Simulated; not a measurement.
# Cs2MnCl4: checking a spin model with pencil and paper

The couplings of Cs2MnCl4 come from one DFT run. What ordering temperature do they give in mean field, and can the program's values be reproduced by hand?

Program: an electronic-structure code. Level of theory: PBEsol with U = 4 eV on Mn d; plane-wave spin-polarised DFT, collinear, default PAW files, exchange couplings from one run's states. Results are calculated unless marked as measured.

In doubt: couplings from runs with rigid moments are approximate, which bears on exchange couplings and what follows from them.

## (1) Starting point

It takes space group I4/mmm (No. 139, tetragonal). The conventional cell has a = 5.140 Å, b = 5.140 Å, c = 16.991 Å, α = 90.00°, β = 90.00°, γ = 90.00°. Cs has 9 Cl at 3.54 to 3.64 Å nearest. Mn has 6 Cl at 2.52 to 2.57 Å nearest. Nearest to Cl lie 1 Mn at 2.52 Å and 5 Cs at 3.54 to 3.64 Å. Cl has 2 Mn at 2.57 Å and 4 Cs at 3.54 Å nearest. Farther neighbours and most contacts between anions are not listed.

As a file:

```cif
data_structure
_symmetry_space_group_name_H-M 'P 1'
_symmetry_Int_Tables_number 1
_cell_length_a 9.2401
_cell_length_b 9.2401
_cell_length_c 18.4803
_cell_angle_alpha 147.701
_cell_angle_beta 147.701
_cell_angle_gamma 46.327
_cell_volume 448.92
loop_
_atom_site_label
_atom_site_type_symbol
_atom_site_fract_x
_atom_site_fract_y
_atom_site_fract_z
_atom_site_occupancy
Cs1 Cs 0.35680 0.35680 0.00000 1
Cs2 Cs 0.35680 0.35680 0.50000 1
Cs3 Cs 0.64320 0.64320 0.00000 1
Cs4 Cs 0.64320 0.64320 0.50000 1
Mn5 Mn 0.00000 0.00000 0.00000 1
Mn6 Mn 0.00000 0.00000 0.50000 1
Cl7 Cl 0.14852 0.14852 0.00000 1
Cl8 Cl 0.14852 0.14852 0.50000 1
Cl9 Cl 0.85148 0.85148 0.00000 1
Cl10 Cl 0.85148 0.85148 0.50000 1
Cl11 Cl 0.50000 0.00000 0.25000 1
Cl12 Cl 0.50000 0.00000 0.75000 1
Cl13 Cl 0.00000 0.50000 0.25000 1
Cl14 Cl 0.00000 0.50000 0.75000 1
```

## (2) The couplings

The input, input.yaml:

```yaml
crystal:
  lattice:
    - [-2.570092195, 2.570092195, 8.49526363]
    - [2.570092195, -2.570092195, 8.49526363]
    - [5.14018439, 5.14018439, -16.99052726]
  atoms:
    - { symbol: Cs, position: [0.35680237, 0.35680237, 0.0] }
    - { symbol: Cs, position: [0.35680237, 0.35680237, 0.5] }
    - { symbol: Cs, position: [0.64319763, 0.64319763, 0.0] }
    - { symbol: Cs, position: [0.64319763, 0.64319763, 0.5] }
    - { symbol: Mn, position: [0.0, 0.0, 0.0], spin: 4.5 }
    - { symbol: Mn, position: [0.0, 0.0, 0.5], spin: -4.5 }
    - { symbol: Cl, position: [0.14851581, 0.14851581, 0.0] }
    - { symbol: Cl, position: [0.14851581, 0.14851581, 0.5] }
    - { symbol: Cl, position: [0.85148419, 0.85148419, 0.0] }
    - { symbol: Cl, position: [0.85148419, 0.85148419, 0.5] }
    - { symbol: Cl, position: [0.5, 0.0, 0.25] }
    - { symbol: Cl, position: [0.5, 0.0, 0.75] }
    - { symbol: Cl, position: [0.0, 0.5, 0.25] }
    - { symbol: Cl, position: [0.0, 0.5, 0.75] }
magnetization:
  spin_polarized: true
kpoints:
  mp_grid: { grid: [6, 6, 3] }
  band_path:
    path:
      - [0.0, 0.0, 0.0]
      - [-0.5, -0.5, 1.0]
      - [-0.2957629159, -0.7042370841, 1.0]
      - [0.2957629159, -0.2957629159, 0.0]
      - [0.0, 0.0, 0.0]
      - [0.0, 0.0, -0.5]
      - [0.2957629159, -0.2957629159, -0.5]
    npoints: 11
hamiltonian:
  xc: pbesol
  hubbard:
    sites: [{ species: Mn, l: d, u_eff: 4.0, starting_ns: occupation_matrices }]
    projectors: ortho-atomic
scf:
  occupations: { method: fermi_dirac, width: 0.02 }
  lower_state_search: "off"
output:
  write_bands: true
  eigenstates:
    nscf_kmesh: { grid: [6, 6, 3] }
    top_band: c91
    exchange_couplings: { magnetic: [{ species: Mn }] }
checkpoint:
  read: ground.run
```

Command:

```
$ dft run input.yaml --threads 4 --pin off --max-ram 15360MiB --backend cpu --events-out ev --progress --plain --runs-dir out
```

Numbers of over 12 decimals in the logs are rounded to 6 here.

Output:

```text
Warning: checkpoint.read: basis.fft_grid_basis: the saved state records [[1, -1, 0], [0, 1, 0], [1, 1, 1]]; without it this run's FFT boxes would lie on [[1, 1, 1], [0, 1, 0], [-1, 1, 0]]; this run lays them on the saved basis, on which the saved density and orbitals are stored
hamiltonian.hubbard.sites[].starting_ns: atoms 4, 5 take their starting occupation matrices from occupation_matrices, whose run converged
[...]
k-point 0 ↑: bands = [... 57 lower, 2.3174, 2.3334, 2.3582, 2.5848, 6.9687, 7.5464, 7.6331, 7.6605, ... 15 higher]
  k-point 1 ↑: bands = [... 57 lower, 2.2451, 2.2672, 2.5311, 2.7086, 7.5398, 7.6002, 7.6648, 7.6838, ... 15 higher]
  k-point 2 ↑: bands = [... 57 lower, 2.2381, 2.2998, 2.3612, 2.6952, 7.3455, 7.5883, 7.6254, 7.6639, ... 15 higher]
  k-point 25 ↓: bands = [... 57 lower, 2.1787, 2.2793, 2.5315, 2.7941, 7.5540, 7.6361, 7.7102, 7.7662, ... 15 higher]
Occupation matrices written to <dir>
[key lines of the parts left out:]
SCF converged after 3 iterations
Magnetization: 0.0000 μB (61.0000 up, 61.0000 down)
Free energy (F): -38588.490393 eV
Fermi energy:    4.920060 eV
```

The job ended after 10 min (4 threads of Arm Neoverse V1, shared host; peak memory 5.2 GiB; 41 min of CPU time).

This run about the antiferromagnetic state, at constrained moments, gave the couplings below. The convention is E = −Σ J_ij e_i·e_j over ordered pairs of unit vectors, so every pair counts twice and J > 0 favours parallel moments. The Mn atoms that carry the moments see the same couplings, so one of them stands for all; s is +1 for neighbours whose moment is parallel in this state and −1 for opposed ones.

```
distance (Å)  neighbours z   s  J (meV)
        5.14             4  -1    -2.43
        7.27             4  +1  -0.0697
```

Shells beyond 7.27 Å are left out: from this cut on the running sum stays, over the next shells, within 2.5 % of the sum out to 11.5 Å, so closeness to the program's value is partly built in; the exercise shows the formula.

## (3) The molecular field

Replace the neighbours of one spin by their thermal mean, ⟨e_j⟩ = s_j m ẑ. Since each pair enters the energy twice, the spin feels E = −h e_z with h = 2 J₀ m and J₀ = Σ z s J. A classical unit vector in this field has m = L(h/k_BT), and the Langevin function starts as L(x) ≈ x/3. A solution with m ≠ 0 first appears where 2 J₀/(3 k_BT) = 1.

| distance (Å) | z × s × J | term (meV) | running J₀ (meV) | 2 J₀/3k_B (K) |
| --- | --- | --- | --- | --- |
| 5.14 | 4 × (-1) × (-2.43) | 9.72 | 9.72 | 75.2 |
| 7.27 | 4 × (+1) × (-0.0697) | -0.279 | 9.44 | 73.0 |

With k_B = 0.08617 meV/K: T = 2 × 9.441 / (3 × 0.08617) = 73.0 K. The program, summing all shells, gives 73.5 K.

## (4) A check against total energies

The energy of a collinear order is −Σ z s J a spin, with the signs s of that order. Summed by program over every pair out to 11.5 Å, against the free energies of self-consistent runs at a smearing of 0.02 eV (meV a magnetic atom, above «antiferro q=(0,0,1/2) +−»; q in fractions of the reciprocal vectors of the smallest cell):

| typed order | from the couplings | self-consistent | largest moment (μB) |
| --- | --- | --- | --- |
| antiferro q=(0,1/2,0) +− | 9.17 | 8.30 | 4.47 |
| ferro + | 19.5 | 18.4 | 4.48 |

## (5) What came out

| Item | Value |
| --- | --- |
| J₀ from the table | 9.44 meV |
| mean-field temperature by hand | 73.0 K |
| mean-field temperature of the program | 73.5 K |

In words: The table gives J₀ = 9.44 meV and a mean-field temperature of 73.0 K, 0.67 % from the program's value. Summed by distance, the neighbours at 5.14 Å support the order most, with 9.72 meV. The couplings miss the energies of the other orders by up to 11 %; leaving out the last 1 Å of pairs moves the sums by under 0.01 meV. Couplings as large as those listed do not join the spins in all three directions, so the real order hangs on weaker ones, and an isotropic model of layers or chains alone would not order above 0 K. Mean field leaves out fluctuations and overshoots; the program gave no Tyablikov temperature for this state.

To bear in mind: In sibling runs with other settings (the kind of rotation, the Hubbard U and the functional; 2 of 6 at rigid moments) the mean-field temperature, where this order stays the lowest by its couplings, runs from 41.9 to 235 K. This exercise is set only for crystals whose listed pairs give the program's mean-field value within 4 %, so that agreement is no test of the method. Temperatures are for classical spins of fixed length. The cell is a computed entry of a database, at its computed volume; whether it is the phase that this substance takes at low temperature was not checked, so the results belong to this structure alone. Left out of this account: 7 Monte Carlo runs that failed a check (kept pairs that miss the full mean field or do not join the spins in all directions, a cold end out of equilibrium, or a doubtful anisotropy). The program's own search for lower states was off in the run that this rests on.

[Logs and program files are shortened in this print: banners, set-up blocks, solver, clock and traceback lines can be left out without a mark of their own.]

[Logs are printed without paths, hosts, clocks, repeated set-up lines and the standing remarks that a program may print on its own settings, such as how far it seeks lower states.]

[Hosts, paths, dates, database ids (printed as entryN), source tags and the programs' standing remarks are cut or masked in the printed files.]

[Where a cell is said to come from a database of computed structures, the database is the Materials Project.]
